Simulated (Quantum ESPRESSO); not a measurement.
# MgO (Periclase): functionals and potentials for phonons

Wanted: the same phonon run on MgO (Periclase) at several levels.

Program: Quantum ESPRESSO 7.5. Level of theory: DFT LDA, scalar-relativistic, plane waves, PseudoDojo norm-conserving pseudopotentials. Results are calculated unless marked as measured.

The experiments to compare with:

“Study on Pyrolysis Characteristics of Phosphate Tailings under H2O Atmosphere” (2024, pmc:11084758) reports for MgO, rocksalt, by powder XRD, Rietveld refinement (phase in multiphase steam-pyrolysed phosphate tailings): lattice constant a 4.21322 ± 5e-05 Å [refined as one phase in multiphase pyrolysed phosphate tailings, not a pure sample].

For MgO, rocksalt (wedged single crystal slab, 295 K), “Infrared Optical Properties of Ferropericlase (Mg1-xFexO): Experiment and Theory” (2007, arxiv:0704.2267) gives, by infrared reflectance, oscillator fit: ε∞ (high-frequency dielectric constant) 2.95 ± 0.1; infrared mode (TO phonon at Gamma (T1u)) 396.5 cm⁻¹.

Report form: the programs' logs are mostly left out.

The database entry behind the starting cell differs from later determinations by our own check (about 0.1 % long), so it need not match the best structure at ambient conditions.

### 1. Set-up

The structure is cubic, space group Fm-3m (No. 225). The conventional cell has a = 4.217 Å, b = 4.217 Å, c = 4.217 Å, α = 90.00°, β = 90.00°, γ = 90.00°. Nearest to Mg lie 6 O at 2.11 Å. O has 6 Mg at 2.11 Å nearest. Farther neighbours and most contacts between anions are not listed.

### 2. A probe with smearing

A cheap run with smearing and empty bands tells whether the crystal has a gap, which decides between fixed occupations and smearing later on.

Contents of probe.in:

```
&control
   calculation = 'scf'
   prefix = 'x'
   outdir = './tmp'
   pseudo_dir = './pseudo'
   tprnfor = .true.
   tstress = .true.
   verbosity = 'high'
/
&system
   ibrav = 2
   celldm(1) = 7.96897507
   nat = 2
   ntyp = 2
   ecutwfc = 84.0
   occupations = 'smearing'
   smearing = 'gaussian'
   degauss = 0.01
/
&electrons
   conv_thr = 1.0d-07
   mixing_beta = 0.7
   electron_maxstep = 100
/
ATOMIC_SPECIES
 Mg     24.3050  Mg.upf
 O      15.9990  O.upf
ATOMIC_POSITIONS crystal
 Mg     0.000000000   0.000000000   0.000000000
 O      0.500000000   0.500000000   0.500000000
K_POINTS automatic
 8 8 8 0 0 0
```

On the command line:

```
$ OMP_NUM_THREADS=1 mpirun -n 4 pw.x -nk 4 -in probe.in > probe.out
```

The job ended after 3 s (4 MPI ranks of Arm Neoverse V1, shared host; 12 s of CPU time).

This step gave:

| Property | Result |
| --- | --- |
| volume per atom | 9.374 Å³ |
| pressure | -6.528 GPa |
| gap on the k-mesh | 4.655 eV |

A gap of 4.7 eV opens on this mesh, so the crystal is taken as an insulator; the start stands at -6.5 GPa.

### 3. Relaxation

The relaxation runs at a cutoff a fifth above that of the response, since stress converges more slowly with the basis than frequencies do. Forces and stress are brought to rest with tight thresholds.

Contents of relax.in:

```
&control
   calculation = 'vc-relax'
   prefix = 'x'
   outdir = './tmp'
   pseudo_dir = './pseudo'
   tprnfor = .true.
   tstress = .true.
   forc_conv_thr = 2.0d-05
   etot_conv_thr = 1.0d-07
   nstep = 40
/
&system
   ibrav = 2
   celldm(1) = 7.96897507
   nat = 2
   ntyp = 2
   ecutwfc = 101
   occupations = 'fixed'
   nbnd = 10
/
&electrons
   conv_thr = 1.0d-11
   mixing_beta = 0.7
   electron_maxstep = 100
/
&ions
/
&cell
   press_conv_thr = 0.2
/
ATOMIC_SPECIES
 Mg     24.3050  Mg.upf
 O      15.9990  O.upf
ATOMIC_POSITIONS crystal
 Mg     0.000000000   0.000000000   0.000000000
 O      0.500000000   0.500000000   0.500000000
K_POINTS automatic
 10 10 10 0 0 0
```

On the command line:

```
$ OMP_NUM_THREADS=1 mpirun -n 4 pw.x -nk 4 -in relax.in > relax.out
```

Wall time 24 s (4 MPI ranks).

Step by step:

| step | energy less that of the first step (eV) | largest force (eV/Å) | pressure (GPa) | volume (Å³) |
| --- | --- | --- | --- | --- |
| 1 | 0.0000 | 0.0000 | -6.43 | 18.75 |
| 2 | -0.0149 | 0.0000 | -1.29 | 18.14 |
| 3 | -0.0155 | 0.0000 | 0.09 | 17.99 |
| 4 | -0.0155 | 0.0000 | 0.00 | 18.00 |
| 5 | -0.0155 | 0.0000 | 0.00 | 18.00 |
| 6 | -0.0155 | 0.0000 | 0.00 | 18.00 |

| conventional cell, symmetrised | before | after | change |
| --- | --- | --- | --- |
| a (Å) | 4.217 | 4.160 | -1.3 % |
| b (Å) | 4.217 | 4.160 | -1.3 % |
| c (Å) | 4.217 | 4.160 | -1.3 % |
| volume (Å³/atom) | 9.37 | 9.00 | -4.0 % |

The relaxed structure:

```xyz
2
Lattice="-2.0802 0.0000 2.0802 0.0000 2.0802 2.0802 -2.0802 2.0802 0.0000" Properties=species:S:1:pos:R:3 pbc="T T T"
Mg    0.0000    0.0000    0.0000
O    -2.0802    2.0802    2.0802
```

The last row of the table of steps is pw.x's closing run on a basis chosen anew for the final cell, so its energy can jump.

Read from the output:

| Quantity | Value |
| --- | --- |
| volume per atom | 9.001 Å³ |
| pressure | -0.004 GPa |
| gap on the k-mesh | 5.062 eV |

The volume changes by -4.0 % from the cell with which this run began.

### 4. Self-consistent run for the response

The response is built on this ground state, so it is converged far tighter than an energy would need. With a gap, occupations are fixed, which also allows the response to an electric field.

Contents of scf.in:

```
&control
   calculation = 'scf'
   prefix = 'x'
   outdir = './tmp'
   pseudo_dir = './pseudo'
   tprnfor = .true.
   tstress = .true.
/
&system
   ibrav = 2
   celldm(1) = 7.86187509
   nat = 2
   ntyp = 2
   ecutwfc = 84.0
   occupations = 'fixed'
   nbnd = 10
/
&electrons
   conv_thr = 1.0d-12
   mixing_beta = 0.7
   electron_maxstep = 100
/
ATOMIC_SPECIES
 Mg     24.3050  Mg.upf
 O      15.9990  O.upf
ATOMIC_POSITIONS crystal
 Mg     0.000000000   0.000000000   0.000000000
 O      0.500000000   0.500000000   0.500000000
K_POINTS automatic
 12 12 12 0 0 0
```

On the command line:

```
$ OMP_NUM_THREADS=1 mpirun -n 4 pw.x -nk 4 -in scf.in > scf.out
```

Elapsed: 7.5 s, on 4 MPI ranks; 30 s of CPU time.

This step gave:

* pressure: -0.064 GPa

The cell stands at -0.064 GPa, close enough for phonons.

### 5. Linear response at Γ

At q = 0 one unit cell holds all displacements; symmetry groups them into irreducible representations that are solved one by one. The response to a field gives ε∞ and the Born charges, which polar modes need.

Contents of ph.in:

```
phonons
&inputph
   prefix = 'x'
   outdir = './tmp'
   fildyn = 'g.dyn'
   tr2_ph = 1.0d-18
   epsil = .true.
/
0.000000000000 0.000000000000 0.000000000000
```

On the command line:

```
$ OMP_NUM_THREADS=1 mpirun -n 4 ph.x -nk 4 -in ph.in > ph.out
```

Run time: 2.1 min. Hardware: 4 MPI ranks; 8.5 min of CPU time.

Numbers from this step:

* miss of the charge sum rule: 2.70e-4 e
* largest acoustic frequency at the zone centre before the sum rule: 2.81 cm⁻¹
* highest optical zone-centre mode (no LO-TO term): 409.2 cm⁻¹
* lowest optical zone-centre mode: 409.2 cm⁻¹
* mean high-frequency dielectric constant: 3.171
* largest Born charge in size (third of the trace): 1.972 e

Born charge (rows field, columns displacement), before the sum rule (e), principal values of the symmetric part by kind of site:

| atom | atoms with these values | low | middle | high | mean |
| --- | --- | --- | --- | --- | --- |
| Mg1 | 1 | 1.97 | 1.97 | 1.97 | 1.97 |
| O2 | 1 | -1.97 | -1.97 | -1.97 | -1.97 |

In full for O2:

```
-1.97  0.00  0.00
 0.00 -1.97  0.00
 0.00  0.00 -1.97
```

High-frequency dielectric tensor:

```
3.17 0.00 0.00
0.00 3.17 0.00
0.00 0.00 3.17
```

The acoustic modes at Γ come out as far as 2.8 cm⁻¹ from zero, where they should vanish, a small numerical error; the Born charges miss their sum rule by 2.7e-4 e, which is good.

### 6. Modes with the sum rule

A rigid shift of the crystal must cost nothing, but grids and finite bases break this; the acoustic sum rule is imposed before the matrix is diagonalised again. With Born charges the intensities follow, and the static dielectric tensor.

Contents of dynmat.in:

```
&input
   fildyn = 'g.dyn'
   asr = 'simple'
   fileig = 'dynmat.eig'
   lperm = .true.
/
```

On the command line:

```
$ dynmat.x -in dynmat.in > dynmat.out
```

The job ended after 0.46 s (1 thread).

This step gave:

```yaml
mean_static_dielectric_constant: 9.750
```

Unit eigenvectors of the mass-weighted matrix after the sum rule; no LO-TO term. Modes at Γ, with each element's share of the kinetic energy:

| mode | frequency (cm⁻¹) | symmetry | Mg % | O % |
| --- | --- | --- | --- | --- |
| 1 | 0.0 | acoustic | 60 | 40 |
| 2 | 0.0 | acoustic | 60 | 40 |
| 3 | 0.0 | acoustic | 60 | 40 |
| 4 | 409.2 | T1u | 40 | 60 |
| 5 | 409.2 | T1u | 40 | 60 |
| 6 | 409.2 | T1u | 40 | 60 |

Displacements in mode 5 (409.2 cm⁻¹), the largest set to 1:
```
Mg1  0.00  0.00 -0.66
O2   0.00  0.00  1.00
```

Degenerate modes summed, no LO-TO term. Lines of the infrared spectrum (strongest = 100):

| position (cm⁻¹) | lines merged | label | IR intensity, relative |
| --- | --- | --- | --- |
| 409 | 3 | T1u | 100 |

Static dielectric tensor (ions relaxed, fixed cell):

```
9.75 0.00 0.00
0.00 9.75 0.00
0.00 0.00 9.75
```

The rule moves no optical mode by more than 0.1 cm⁻¹.

### 7. Modes along a direction of q (1 0 0)

A longitudinal polar mode sets up a macroscopic field that stiffens it; the term hangs on the direction from which q goes to zero.

Contents of dynmat.in:

```
&input
   fildyn = 'g.dyn'
   asr = 'simple'
   fileig = 'dynmat.eig'
   q(1) = 1.0
   q(2) = 0.0
   q(3) = 0.0
/
```

On the command line:

```
$ dynmat.x -in dynmat.in > dynmat.out
```

Wall time 0.45 s (1 thread).

Numbers from this step:

```
highest mode moved by the LO-TO term : 717.4 cm⁻¹
```

Zone-centre frequencies as printed; negative means imaginary. Modes:

| mode | frequency (cm⁻¹) |
| --- | --- |
| 1 | 0 |
| 2 | 0 |
| 3 | 0 |
| 4 | 409.2 |
| 5 | 409.2 |
| 6 | 717.4 |

The field moves one mode, from 409 to 717 cm⁻¹; the others stay.

### 8. Relaxing the cell and atoms, PBEsol, PseudoDojo NC

Each level has its own equilibrium cell, and frequencies belong to that cell.

The potential files change with the level, under the same file names as before.

This step: DFT PBEsol, scalar-relativistic, plane waves, PseudoDojo norm-conserving pseudopotentials (Quantum ESPRESSO 7.5).

relax.in, as its differences from that of step 3:

```diff
@@ -13,3 +13,3 @@
    ibrav = 2
-   celldm(1) = 7.96897507
+   celldm(1) = 7.86187509
    nat = 2
```

On the command line:

```
$ OMP_NUM_THREADS=1 mpirun -n 4 pw.x -nk 4 -in relax.in > relax.out
```

The job ended after 21 s (4 MPI ranks; 83 s of CPU time).

The steps of the relaxation:

| step | energy less that of the first step (eV) | largest force (eV/Å) | pressure (GPa) | volume (Å³) |
| --- | --- | --- | --- | --- |
| 1 | 0.0000 | 0.0000 | 6.55 | 18.00 |
| 2 | -0.0137 | 0.0000 | 0.83 | 18.61 |
| 3 | -0.0140 | 0.0000 | 0.05 | 18.70 |
| 4 | -0.0140 | 0.0000 | 0.00 | 18.71 |
| 5 | -0.0140 | 0.0000 | 0.00 | 18.71 |

| conventional cell, symmetrised | before | after | change |
| --- | --- | --- | --- |
| a (Å) | 4.160 | 4.214 | +1.3 % |
| b (Å) | 4.160 | 4.214 | +1.3 % |
| c (Å) | 4.160 | 4.214 | +1.3 % |
| volume (Å³/atom) | 9.00 | 9.35 | +3.9 % |

The relaxed structure:

```
CELL_PARAMETERS angstrom
-2.10698 0.00000 2.10698
0.00000 2.10698 2.10698
-2.10698 2.10698 0.00000
ATOMIC_POSITIONS crystal
Mg 0.00000 0.00000 0.00000
O 0.50000 0.50000 0.50000
```

Numbers from this step:

| Property | Result |
| --- | --- |
| volume per atom | 9.354 Å³ |
| pressure | 0.004 GPa |
| gap on the k-mesh | 4.651 eV |

The volume changes by +3.9 % from the cell with which this run began.

### 9. Ground state, PBEsol, PseudoDojo NC

scf.in, as its differences from that of step 4:

```diff
@@ -10,3 +10,3 @@
    ibrav = 2
-   celldm(1) = 7.86187509
+   celldm(1) = 7.96322876
    nat = 2
```

On the command line:

```
$ OMP_NUM_THREADS=1 mpirun -n 4 pw.x -nk 4 -in scf.in > scf.out
```

Wall time 7.5 s (4 MPI ranks).

Numbers from this step:

- pressure: -0.05200 GPa

### 10. Zone-centre response, PBEsol, PseudoDojo NC

It starts from a fresh copy of the ground state of step 9.

ph.in is that of step 5.

On the command line:

```
$ OMP_NUM_THREADS=1 mpirun -n 4 ph.x -nk 4 -in ph.in > ph.out
```

The job ended after 2.1 min (4 MPI ranks).

Read from the output:

```
miss of the charge sum rule                                       : 3.30e-4 e
largest acoustic frequency at the zone centre before the sum rule : -24.43 cm⁻¹
highest optical zone-centre mode (no LO-TO term)                  : 385.3 cm⁻¹
lowest optical zone-centre mode                                   : 385.3 cm⁻¹
mean high-frequency dielectric constant                           : 3.234
largest Born charge in size (third of the trace)                  : 1.986 e
```

Born charge (rows field, columns displacement), before the sum rule (e), principal values of the symmetric part by kind of site:

| atom | atoms with these values | low | middle | high | mean |
| --- | --- | --- | --- | --- | --- |
| Mg1 | 1 | 1.99 | 1.99 | 1.99 | 1.99 |
| O2 | 1 | -1.99 | -1.99 | -1.99 | -1.99 |

In full for Mg1:

```
1.99 0.00 0.00
0.00 1.99 0.00
0.00 0.00 1.99
```

The acoustic modes at Γ come out as far as 24.4 cm⁻¹ from zero, where they should vanish, a sizeable error of basis and grid or of the response kernel of this functional; the Born charges miss their sum rule by 3.3e-4 e, which is good.

### 11. Modes with the sum rule, PBEsol, PseudoDojo NC

Contents of dynmat.in:

```
&input
   fildyn = 'g.dyn'
   asr = 'simple'
   fileig = 'dynmat.eig'
   lperm = .true.
/
```

On the command line:

```
$ dynmat.x -in dynmat.in > dynmat.out
```

Elapsed: 0.45 s, on 1 thread.

Read from the output:

```
highest optical zone-centre mode (no LO-TO term) : 386.8 cm⁻¹
lowest optical zone-centre mode                  : 386.8 cm⁻¹
mean static dielectric constant                  : 10.42
```

Unit eigenvectors of the mass-weighted matrix after the sum rule; no LO-TO term. Modes at Γ, with each element's share of the kinetic energy:

| mode | frequency (cm⁻¹) | symmetry | Mg % | O % |
| --- | --- | --- | --- | --- |
| 1 | 0.0 | acoustic | 60 | 40 |
| 2 | 0.0 | acoustic | 60 | 40 |
| 3 | 0.0 | acoustic | 60 | 40 |
| 4 | 386.8 | T1u | 40 | 60 |
| 5 | 386.8 | T1u | 40 | 60 |
| 6 | 386.8 | T1u | 40 | 60 |

With PBEsol and PseudoDojo NC the highest optical mode lies at 387 cm⁻¹, -5.5 % from the first level, in a cell 3.9 % larger.

### 12. Check by a frozen phonon, PBEsol, PseudoDojo NC

The atoms are moved along one mode, by 0.015 Å at most in any Cartesian component, and the restoring forces give its frequency without the response code: a check of the response kernel of this functional.

Contents of frozen.in:

```
&control
   calculation = 'scf'
   prefix = 'x'
   outdir = './tmp'
   pseudo_dir = './pseudo'
   tprnfor = .true.
/
&system
   ibrav = 2
   celldm(1) = 7.96322876
   nat = 2
   ntyp = 2
   ecutwfc = 84.0
   occupations = 'fixed'
   nbnd = 10
/
&electrons
   conv_thr = 1.0d-11
   mixing_beta = 0.7
   electron_maxstep = 100
/
ATOMIC_SPECIES
 Mg     24.3050  Mg.upf
 O      15.9990  O.upf
ATOMIC_POSITIONS crystal
 Mg    -0.002342840  -0.002342840   0.002342840
 O      0.503559598   0.503559598   0.496440402
K_POINTS automatic
 12 12 12 0 0 0
```

On the command line:

```
$ OMP_NUM_THREADS=1 mpirun -n 4 pw.x -nk 4 -in frozen.in > frozen.out
```

Elapsed: 13 s, on 4 MPI ranks; 52 s of CPU time.

This step gave:

```
frequency from the forces      : 389.5 cm⁻¹
frequency from linear response : 386.8 cm⁻¹
```

The forces give 389.5 cm⁻¹ against 386.8 cm⁻¹ from linear response after the sum rule and 385.3 cm⁻¹ before it.

### 13. Relaxing the cell and atoms, PBE, PseudoDojo NC

The potential files change with the level, under the same file names as before.

This step: DFT PBE, scalar-relativistic, plane waves, PseudoDojo norm-conserving pseudopotentials (Quantum ESPRESSO 7.5).

relax.in is that of step 8.

On the command line:

```
$ OMP_NUM_THREADS=1 mpirun -n 4 pw.x -nk 4 -in relax.in > relax.out
```

Elapsed: 22 s, on 4 MPI ranks; 89 s of CPU time.

The steps of the relaxation:

| step | energy less that of the first step (eV) | largest force (eV/Å) | pressure (GPa) | volume (Å³) |
| --- | --- | --- | --- | --- |
| 1 | 0.0000 | 0.0000 | 11.27 | 18.00 |
| 2 | -0.0401 | 0.0000 | 1.38 | 19.06 |
| 3 | -0.0408 | 0.0000 | 0.13 | 19.21 |
| 4 | -0.0408 | 0.0000 | 0.00 | 19.23 |
| 5 | -0.0408 | 0.0000 | 0.00 | 19.23 |
| 6 | -0.0409 | 0.0000 | 0.01 | 19.23 |

| conventional cell, symmetrised | before | after | change |
| --- | --- | --- | --- |
| a (Å) | 4.160 | 4.253 | +2.2 % |
| b (Å) | 4.160 | 4.253 | +2.2 % |
| c (Å) | 4.160 | 4.253 | +2.2 % |
| volume (Å³/atom) | 9.00 | 9.62 | +6.8 % |

Final coordinates:

```
Mg O
1.0
    -2.12643    0.00000    2.12643
     0.00000    2.12643    2.12643
    -2.12643    2.12643    0.00000
Mg O
1 1
Direct
  0.00000 0.00000 0.00000
  0.50000 0.50000 0.50000
```

Read from the output:

* volume per atom: 9.615 Å³
* pressure: 0.007000 GPa
* gap on the k-mesh: 4.489 eV

The volume changes by +6.8 % from the cell with which this run began.

### 14. Self-consistent run for the response, PBE, PseudoDojo NC

scf.in, as its differences from that of step 9:

```diff
@@ -10,3 +10,3 @@
    ibrav = 2
-   celldm(1) = 7.96322876
+   celldm(1) = 8.03675065
    nat = 2
```

On the command line:

```
$ OMP_NUM_THREADS=1 mpirun -n 4 pw.x -nk 4 -in scf.in > scf.out
```

Run time: 8.5 s. Hardware: 4 MPI ranks; 34 s of CPU time.

Read from the output:

```
pressure : -0.04400 GPa
```

### 15. Zone-centre response, PBE, PseudoDojo NC

It starts from a fresh copy of the ground state of step 14.

ph.in is that of step 10.

On the command line:

```
$ OMP_NUM_THREADS=1 mpirun -n 4 ph.x -nk 4 -in ph.in > ph.out
```

Elapsed: 2.2 min, on 4 MPI ranks; 8.8 min of CPU time.

Read from the output:

- miss of the charge sum rule: 5.60e-4 e
- largest acoustic frequency at the zone centre before the sum rule: 58.69 cm⁻¹
- highest optical zone-centre mode (no LO-TO term): 369.7 cm⁻¹
- lowest optical zone-centre mode: 369.7 cm⁻¹
- mean high-frequency dielectric constant: 3.228
- largest Born charge in size (third of the trace): 2.001 e

Born charge (rows field, columns displacement), before the sum rule (e), principal values of the symmetric part by kind of site:

| atom | atoms with these values | low | middle | high | mean |
| --- | --- | --- | --- | --- | --- |
| Mg1 | 1 | 2.00 | 2.00 | 2.00 | 2.00 |
| O2 | 1 | -2.00 | -2.00 | -2.00 | -2.00 |

In full for Mg1:

```
2.00 0.00 0.00
0.00 2.00 0.00
0.00 0.00 2.00
```

The acoustic modes at Γ come out as far as 58.7 cm⁻¹ from zero, where they should vanish, a sizeable error of basis and grid; the Born charges miss their sum rule by 5.6e-4 e, which is good.

### 16. Zone-centre analysis, PBE, PseudoDojo NC

dynmat.in is that of step 11.

On the command line:

```
$ dynmat.x -in dynmat.in > dynmat.out
```

Run time: 0.45 s. Hardware: 1 thread.

Numbers from this step:

```
highest optical zone-centre mode (no LO-TO term) : 366.4 cm⁻¹
lowest optical zone-centre mode                  : 366.4 cm⁻¹
mean static dielectric constant                  : 11.14
```

Unit eigenvectors of the mass-weighted matrix after the sum rule; no LO-TO term. Modes at Γ, with each element's share of the kinetic energy:

| mode | frequency (cm⁻¹) | symmetry | Mg % | O % |
| --- | --- | --- | --- | --- |
| 1 | 0.0 | acoustic | 60 | 40 |
| 2 | 0.0 | acoustic | 60 | 40 |
| 3 | 0.0 | acoustic | 60 | 40 |
| 4 | 366.4 | T1u | 40 | 60 |
| 5 | 366.4 | T1u | 40 | 60 |
| 6 | 366.4 | T1u | 40 | 60 |

With PBE and PseudoDojo NC the highest optical mode lies at 366 cm⁻¹, -10.5 % from the first level, in a cell 6.8 % larger.

### 17. A frozen mode, PBE, PseudoDojo NC

frozen.in, as its differences from that of step 12:

```diff
@@ -9,3 +9,3 @@
    ibrav = 2
-   celldm(1) = 7.96322876
+   celldm(1) = 8.03675065
    nat = 2
@@ -25,4 +25,4 @@
 ATOMIC_POSITIONS crystal
- Mg    -0.002342840  -0.002342840   0.002342840
- O      0.503559598   0.503559598   0.496440402
+ Mg     0.002321408  -0.002321408   0.002321408
+ O      0.496472966   0.503527034   0.496472966
 K_POINTS automatic
```

On the command line:

```
$ OMP_NUM_THREADS=1 mpirun -n 4 pw.x -nk 4 -in frozen.in > frozen.out
```

Run time: 15 s. Hardware: 4 MPI ranks.

This step gave:

```yaml
frequency_from_the_forces: 370.8 cm⁻¹
frequency_from_linear_response: 366.4 cm⁻¹
```

The forces give 370.8 cm⁻¹ against 366.4 cm⁻¹ from linear response after the sum rule and 369.7 cm⁻¹ before it; forces and raw response share the error of the grid, so this doesn't settle which value is nearer the converged one.

(Part 1 of 3 ends here.)

[Host names and launcher messages were left out of these logs when they were recorded.]

[Logs are printed without paths, hosts, clocks, repeated set-up lines and the standing remarks that a program may print on its own settings, such as how far it seeks lower states.]

[Hosts, paths, dates, database ids (printed as entryN), source tags and the programs' standing remarks are cut or masked in the printed files.]
